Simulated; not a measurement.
# Bands by layer and vacuum level of the (100) face of ZnNi (8-atom slab), part 3 of 3

Wanted: the bands by layer, the work function or ionisation potential, and valence spectra of the (100) face of ZnNi (8-atom slab).

DFT, PBEsol, plane-wave PAW, default files, scalar-relativistic.

So far, work function, upper face (eV): step 3 (relaxation) 4.39.

The database entry behind the starting cell is an old determination (1936), so it need not match the best structure at ambient conditions.

## 4. Bands by layer (continued)

A(k,E), middle over k along the path and E. Zero: Fermi level.

Ten even steps from '_' (0.0 eV⁻¹) to '@' (11.6 eV⁻¹), each cell a mean:
```
__________________________________________::::::____________
__________________________________________......____________
__________________..________________________..______________
______________________________________________..____________
____..__________________________________________..__________
__..________________________________________..____......____
::..__________________....________..........__......::::::::
..____________________......____..::..............::..::....
::::........::::::::::::::--====++==--------------::::::::::
****++++++++++========++++******==------::::::::::::----==++
----==++++----::::--------------------::::::....::::::::----
::--======++++++++++==--::::::::----::::::::::::::::------::
..........__..........::::....______....::--::----::::......
....__________________....__..........------------::........
::..______________________..................::::::::::::....
..______________________....____............____....::::::::
__________________________................____________......
..__________________________....::::....____________________
__..__..________________......::....________________________
::::--::::----------------====----::::--========--::::::::::
####%%@@@@@@@@@@@@@@@@@@@@@@%%%%%%%%@@%%**++++**##%%%%%%####
@@%%##########****####**********##%%%%%%%%%%%%%%%%%%%%%%%%@@
```
Columns: k along the path (Å⁻¹) from 0 to 4.24 (not evenly spaced); rows upwards: E (eV) from -7.7 to 3.7.

A(k,E), bottom over k along the path and E. Zero: Fermi level.

Ten even steps from '0' (0.0 eV⁻¹) to '9' (11.1 eV⁻¹), each cell a mean:
```
000100000000000000000111100000
001000000000000000000121011000
011000000010000000010010001100
210000000000000000110101000012
001100000001100001100000100000
010011000011111121000010011000
210000111101101101111101112221
100000000000110011111001111111
111001122111233443222332211111
455555444444455532232222222234
345543222223332333333323333443
122233444433221122332111233211
210000000011110000001111111222
110000000010001111111122221111
100000111100011111111111111111
000000000000000011100000000000
000000000000001110000000000000
000000000000000010000000000000
000000000000100000000000000000
222222222222222221122333322222
889998888888877778987666678888
444445544444455554445555554444
```
Columns: k along the path (Å⁻¹) from 0 to 4.24 (not evenly spaced); rows upwards: E (eV) from -7.7 to 3.7.

Peaks of A(k,E) at the labelled points: for each region the eleven nearest the zero at most, each over 6 % of that point's highest, and the highest may be left out; weight and spread sum the levels within three half widths or 0.3 eV, so near peaks share levels. Peaks of the spectral function, the first 40 of 157 rows:

```
point  weight on  E (eV)  A (1/eV)  weight near the peak  rms spread of levels (eV)
    X      total   -7.24     44.14                    32                      0.176
    X      total   -5.14     5.225                     2                          0
    X      total   -4.06     10.25                     6                      0.106
    X      total   -3.56     6.248                     4                      0.216
    X      total      -3     6.736                     4                      0.139
    X      total   -2.74         7                     4                      0.139
    X      total   -2.18     11.06                     8                      0.192
    X      total    -1.8     14.14                    14                      0.305
    X      total    -1.2     24.57                    20                       0.21
    X      total    0.18     15.59                    10                      0.185
    X      total       2     4.573                     2                          0
    X        top    -7.2     11.47                 7.425                      0.162
    X        top   -5.14     1.024                  0.37                          0
    X        top   -4.04     2.813                  1.46                      0.084
    X        top   -3.56     1.758                  1.22                      0.216
    X        top   -2.74     1.512                 0.568                       0.04
    X        top   -1.06     8.018                 5.518                      0.186
    X        top    -0.6     6.058                 4.249                      0.181
    X        top    0.18     3.753                 3.133                      0.208
    X        top    0.54     4.055                 2.925                      0.188
    X     middle   -7.28      17.6                 11.19                      0.161
    X     middle    -6.4     3.289                 2.124                       0.17
    X     middle   -5.14     2.534                 1.029                          0
    X     middle   -4.22     3.869                 2.302                      0.111
    X     middle   -3.56     2.125                 1.297                      0.215
    X     middle   -2.74     2.119                 0.813                      0.113
    X     middle    -2.2     4.794                 2.585                      0.162
    X     middle   -1.26     7.896                 6.861                      0.211
    X     middle    0.18     4.504                 2.588                      0.125
    X     bottom    -7.1      13.7                 9.365                      0.186
    X     bottom   -4.06     1.968                  0.96                      0.081
    X     bottom   -3.54     1.151                 0.567                      0.214
    X     bottom   -3.02     4.339                 2.462                      0.126
    X     bottom    -1.8     4.748                 3.822                      0.259
    X     bottom   -1.22     6.373                 4.563                      0.189
    X     bottom    0.16     3.908                 2.165                      0.096
    X     bottom       2       3.9                 1.809                          0
    Γ      total   -7.22     24.31                    32                      0.298
    Γ      total   -6.82     39.35                    28                      0.172
    Γ      total    -5.4     5.183                     2                          0
```

The DOS has structure finer than the step of the table below, so its rows give means over 1 eV, whole bins alone (the curve runs from -11.9 to 3.73 eV). Peaks (eV: height): total -7.0: 45.8, -1.1: 23.2; Zn 3d -7.0: 44.2; Ni 3d -1.1: 21.8; Zn 4s -7.7: 1.03, -5.7: 0.876, -4.7: 0.995, -4.1: 1.06; Ni 4s -7.7: 1.03, -4.7: 0.599, -3.1: 0.777, 0.4: 0.813.

* holds the states left over by the projection beside any projected weight of its own, shared among the starred shells. DOS against E, zero at the Fermi level; means over each step; values in states/eV/cell:

```
E (eV)  total    Zn 3d    Ni 3d  Zn 4s   Ni 4s   Ni 4p*   Zn 4p*
   -11      0        0        0      0       0        0        0
   -10  0.203  0.00107   3.6e-4  0.102  0.0988   6.3e-4   3.4e-4
    -9  0.654   0.0302  0.00407  0.324   0.291  0.00336  0.00152
    -8   6.35     4.82    0.138  0.730   0.626   0.0170   0.0112
    -7   33.8     32.2    0.571  0.526   0.393   0.0564   0.0488
    -6   2.57     1.45    0.110  0.594   0.389   0.0198   0.0157
    -5   1.96    0.279    0.316  0.813   0.470   0.0408   0.0368
    -4   2.73    0.240    0.984  0.932   0.422   0.0765   0.0735
    -3   4.84    0.188     3.12  0.382   0.662    0.244    0.242
    -2   14.5    0.304     12.6  0.207   0.346    0.505    0.503
    -1   17.7    0.256     16.4  0.258   0.306    0.249    0.247
     0   4.64   0.0491     3.12  0.326   0.558    0.293    0.292
     1   3.18   0.0295     1.03  0.419   0.547    0.577    0.577
     2   2.25   0.0174    0.374  0.321   0.323    0.608    0.607
     3   2.29   0.0142    0.256  0.367   0.355    0.647    0.647
```

This run's widths, added to any smearing of the DOS itself: Gaussian 0.1 eV, Lorentzian 0.2 eV plus 0.05 an eV of depth. Table of intensity by binding energy, zero at the Fermi level; values in % of the maximum within 13 eV:

| binding energy (eV) | 21.2 eV | 60 eV | 1486.7 eV | 2984.3 eV | 9251.7 eV |
| --- | --- | --- | --- | --- | --- |
| -1 | 2.01 | 1.91 | 1.03 | 1.07 | 1.65 |
| 0 | 14.7 | 15.0 | 6.82 | 7.61 | 16.2 |
| 1 | 99.5 | 93.8 | 45.0 | 42.8 | 45.9 |
| 2 | 65.0 | 52.6 | 31.5 | 31.2 | 38.1 |
| 3 | 19.9 | 15.4 | 11.4 | 14.4 | 38.9 |
| 4 | 9.01 | 6.90 | 7.35 | 11.8 | 46.5 |
| 5 | 7.01 | 5.64 | 7.35 | 11.6 | 44.2 |
| 6 | 15.6 | 12.9 | 16.7 | 19.5 | 41.2 |
| 7 | 93.0 | 74.9 | 99.4 | 99.2 | 98.5 |
| 8 | 21.1 | 16.0 | 23.8 | 27.1 | 51.3 |
| 9 | 4.15 | 3.20 | 5.04 | 7.10 | 22.4 |
| 10 | 1.74 | 1.36 | 2.05 | 2.85 | 8.79 |
| 11 | 0.952 | 0.756 | 1.01 | 1.19 | 2.50 |

Maxima picked by a test of local sharpness, so broad peaks and shoulders can be missing; peaks within 0.45 eV of a curve's cut are left out. Valence peaks, by row:

```
photon energy (eV)  binding energy (eV)  height (% of the maximum within 13 eV)  main shell  its share (%)
              21.2                    7                                   93.45       Zn 3d          96.42
              21.2                    1                                     100       Ni 3d          97.62
                60                    7                                    75.3       Zn 3d          96.41
                60                  0.8                                     100       Ni 3d           98.7
              1487                 7.05                                     100       Zn 3d          97.13
              1487                 1.05                                   45.29       Ni 3d          94.25
              2984                 7.05                                     100       Zn 3d          93.86
              2984                 1.05                                   43.11       Ni 3d          88.88
              9252                  7.1                                     100       Zn 3d          68.22
              9252                  4.7                                   45.69       Zn 4s          61.64
              9252                 4.05                                   46.66       Zn 4s          63.86
              9252                 2.25                                    40.9       Ni 3d          38.14
              9252                 0.95                                   46.18       Ni 3d          53.63
```

The planar mean, electrostatic potential oscillates, so the rows of the table below give means over windows of 1 Å about each position, cut where the curve ends. Its maxima inside the range that stand out by 2 % of the span (Å: eV): 7.7: -6.51, 9.2: -6.38, 10.2: -7.77, 11.8: -7.00, 12.9: -7.55, 14.5: -6.53, 22.2: 4.39. Its minima: 7.1: -8.92, 8.4: -12.0, 9.8: -9.22, 11.1: -12.2, 12.4: -9.22, 13.6: -12.0, 16.1: -11.9.

From the Fermi level. The planar mean, electrostatic potential by z; means over each step:

```
z (Å)  planar mean, electrostatic potential (eV)
    0                                       3.81
    1                                       3.61
    2                                       3.57
    3                                       3.57
    4                                       3.56
    5                                       3.35
    6                                      0.465
    7                                      -7.73
    8                                      -9.17
    9                                      -8.11
   10                                      -8.47
   11                                      -10.7
   12                                      -8.12
   13                                      -8.77
   14                                      -9.46
   15                                      -8.78
   16                                      -10.9
   17                                     -0.322
   18                                       4.05
   19                                       4.36
   20                                       4.38
   21                                       4.39
   22                                       4.37
   23                                       4.12
```

Shapes are the site's partial DOS without matrix elements, which overweights lines from ligand s bands. Table of intensity by emission energy less the core level's binding energy, zero at the Fermi level; read off at these points; values in % of the unpolarised maximum:

| emission energy less the core level's binding energy (eV) | Ni L-alpha | Zn L-alpha |
| --- | --- | --- |
| -11.50 | 0.291 | 1.83 |
| -11.00 | 0.332 | 2.34 |
| -10.50 | 0.384 | 3.09 |
| -10.00 | 0.456 | 4.28 |
| -9.50 | 0.560 | 6.32 |
| -9.00 | 0.730 | 10.3 |
| -8.50 | 1.06 | 19.3 |
| -8.00 | 1.83 | 41.5 |
| -7.50 | 3.10 | 80.1 |
| -7.08 | 3.64 | 99.9 |
| -7.00 | 3.61 | 99.2 |
| -6.50 | 2.93 | 67.9 |
| -6.00 | 2.70 | 32.0 |
| -5.50 | 3.33 | 16.0 |
| -5.00 | 4.66 | 9.63 |
| -4.50 | 6.92 | 6.62 |
| -4.00 | 10.7 | 4.95 |
| -3.50 | 17.0 | 3.89 |
| -3.00 | 28.8 | 3.24 |
| -2.50 | 53.0 | 2.98 |
| -2.00 | 78.2 | 2.78 |
| -1.50 | 92.4 | 2.47 |
| -1.18 | 99.8 | 2.29 |
| -1.00 | 98.0 | 2.15 |
| -0.50 | 63.6 | 1.58 |
| 0.00 | 24.8 | 1.06 |
| 0.50 | 8.97 | 0.775 |
| 1.00 | 4.63 | 0.632 |

The spectra weight each projected shell by its atomic cross section (Dirac–Hartree–Slater) and angular factor, for unpolarised light with the analyser at 90° from the beam. Broadening, on top of any smearing of the DOS itself: a Gaussian of 0.1 eV and a Lorentzian of 0.2 eV plus 0.05 times the binding energy (full widths), Fermi edge at 77 K. Each atom is damped by exp[−depth/(λ cos θ)], θ = 45° from the normal, λ from the universal curve. Curves are cut 10 eV under the photon energy, above any shell that the free atom's threshold puts out of reach, or at the lower edge of the window: 11.2 eV at 21.2 eV, 11.9 eV at 60 eV, 11.9 eV at 1486.7 eV, 11.9 eV at 2984.3 eV and 11.9 eV at 9251.7 eV. A star in tables and legends marks shells that hold the states left over by the projection (2.9 % of the filled ones), a stand-in for orbitals that the files don't project on. Dipole terms alone, which is rough above 3 keV; no background, satellites or final-state effects.

How the area divides among the shells (%):

```csv
shell,21.2 eV,60 eV,1486.7 eV,2984.3 eV,9251.7 eV
Ni 4s,0.6,0.4,2.6,7.7,27.2
Ni 3d,58.3,62.4,35.4,29.5,11.7
Zn 4s,0.3,0.3,3.2,9.8,37.1
Zn 3d,39.6,37.0,58.5,52.3,23.0
```

Cross sections used, in Mb an electron:

| shell | 21.2 eV | 60 eV | 1486.7 eV | 2984.3 eV | 9251.7 eV |
| --- | --- | --- | --- | --- | --- |
| Ni 4s | 0.034 | 0.043 | 3.6e-4 | 8.8e-5 | 6.7e-6 |
| Ni 3d | 0.56 | 1.1 | 6.8e-4 | 5.0e-5 | 4.6e-7 |
| Zn 4s | 0.018 | 0.040 | 4.0e-4 | 1.0e-4 | 7.9e-6 |
| Zn 3d | 0.39 | 0.93 | 0.0011 | 8.5e-5 | 8.4e-7 |

Regions along c: top from 14.4 to 20.2 Å, middle from 9.8 to 13.4 Å, bottom from 3.0 to 9.1 Å.

The largest force component on a free atom is 0.028 eV/Å, so the atoms are at rest for these settings too. The starting moments died away, so the state found is non-magnetic. At the Fermi level the DOS is 3.56 states/eV a cell, and on the broadened curves Ni 3d holds 57 % of the total there.

## 5. What came out

| Property | Result |
| --- | --- |
| work function | 4.39 eV (other face 3.57 eV) |
| Zn 3d centre of the filled part above −10 eV, from the plotted curve, middle | -6.98 eV |
| Ni 3d centre of the filled part above −10 eV, from the plotted curve, layer 1 | -1.27 eV |
| Ni 3d centre of the filled part above −10 eV, from the plotted curve, middle | -1.90 eV |
| Ni 3d centre of the filled part above −10 eV, from the plotted curve, layer 3 | -1.83 eV |

What this shows: The Fermi level of the (100) face of ZnNi (8-atom slab) lies 4.39 eV (other face 3.57 eV) below the vacuum. Only the strongest levels a point were stored, too few to count surface states. At 21.2 eV the valence spectrum has its highest listed peaks within 10.8 eV at 1.0 eV (Ni 3d) and 7.0 eV (Zn 3d). At 1486.7 eV the valence spectrum has its highest listed peaks within 11.5 eV at 1.1 eV (Ni 3d) and 7.0 eV (Zn 3d). The shell named is the one with most of the intensity, cross sections included, not always the one with most states there. In the main run, from 1486.7 eV towards hard X-rays the Zn 4s share grows by 34 points, as its cross section falls more slowly with photon energy than those of the shells it gains on. Semilocal functionals put filled localised shells such as Zn 3d too near the top of the filled states. Small or evenly spaced maxima in the DOS and spectra can be ripples of the k-mesh or the slab's few quantum-well levels. The slab's own atoms span 9.2 Å, so bulk bands appear as a few quantum-well levels, and states of the two faces can mix.

Wall times of the underlying runs (PBEsol, spin-polarised, ZnNi, cutoff 420 eV), all on 4 threads of Arm Neoverse V2, shared host:

| run | atoms | k-mesh | wall time |
| --- | --- | --- | --- |
| SCF | 2 | 8×8×8 | 1.8 s |
| relaxation of atoms | 8 | 12×10×1 | 4.4 min |
| SCF, states at listed k-points and DOS | 8 | 14×12×1 | 2.6 min |

[Logs are printed without paths, hosts, clocks, repeated set-up lines and the standing remarks that a program may print on its own settings, such as how far it seeks lower states.]

[Hosts, paths, dates, database ids (printed as entryN), source tags and the programs' standing remarks are cut or masked in the printed files.]

[Maps of the electrostatic potential energy from the program leave out the sawtooth potential of an applied field or a dipole correction, so their vacuum need not be flat; work functions include it.]
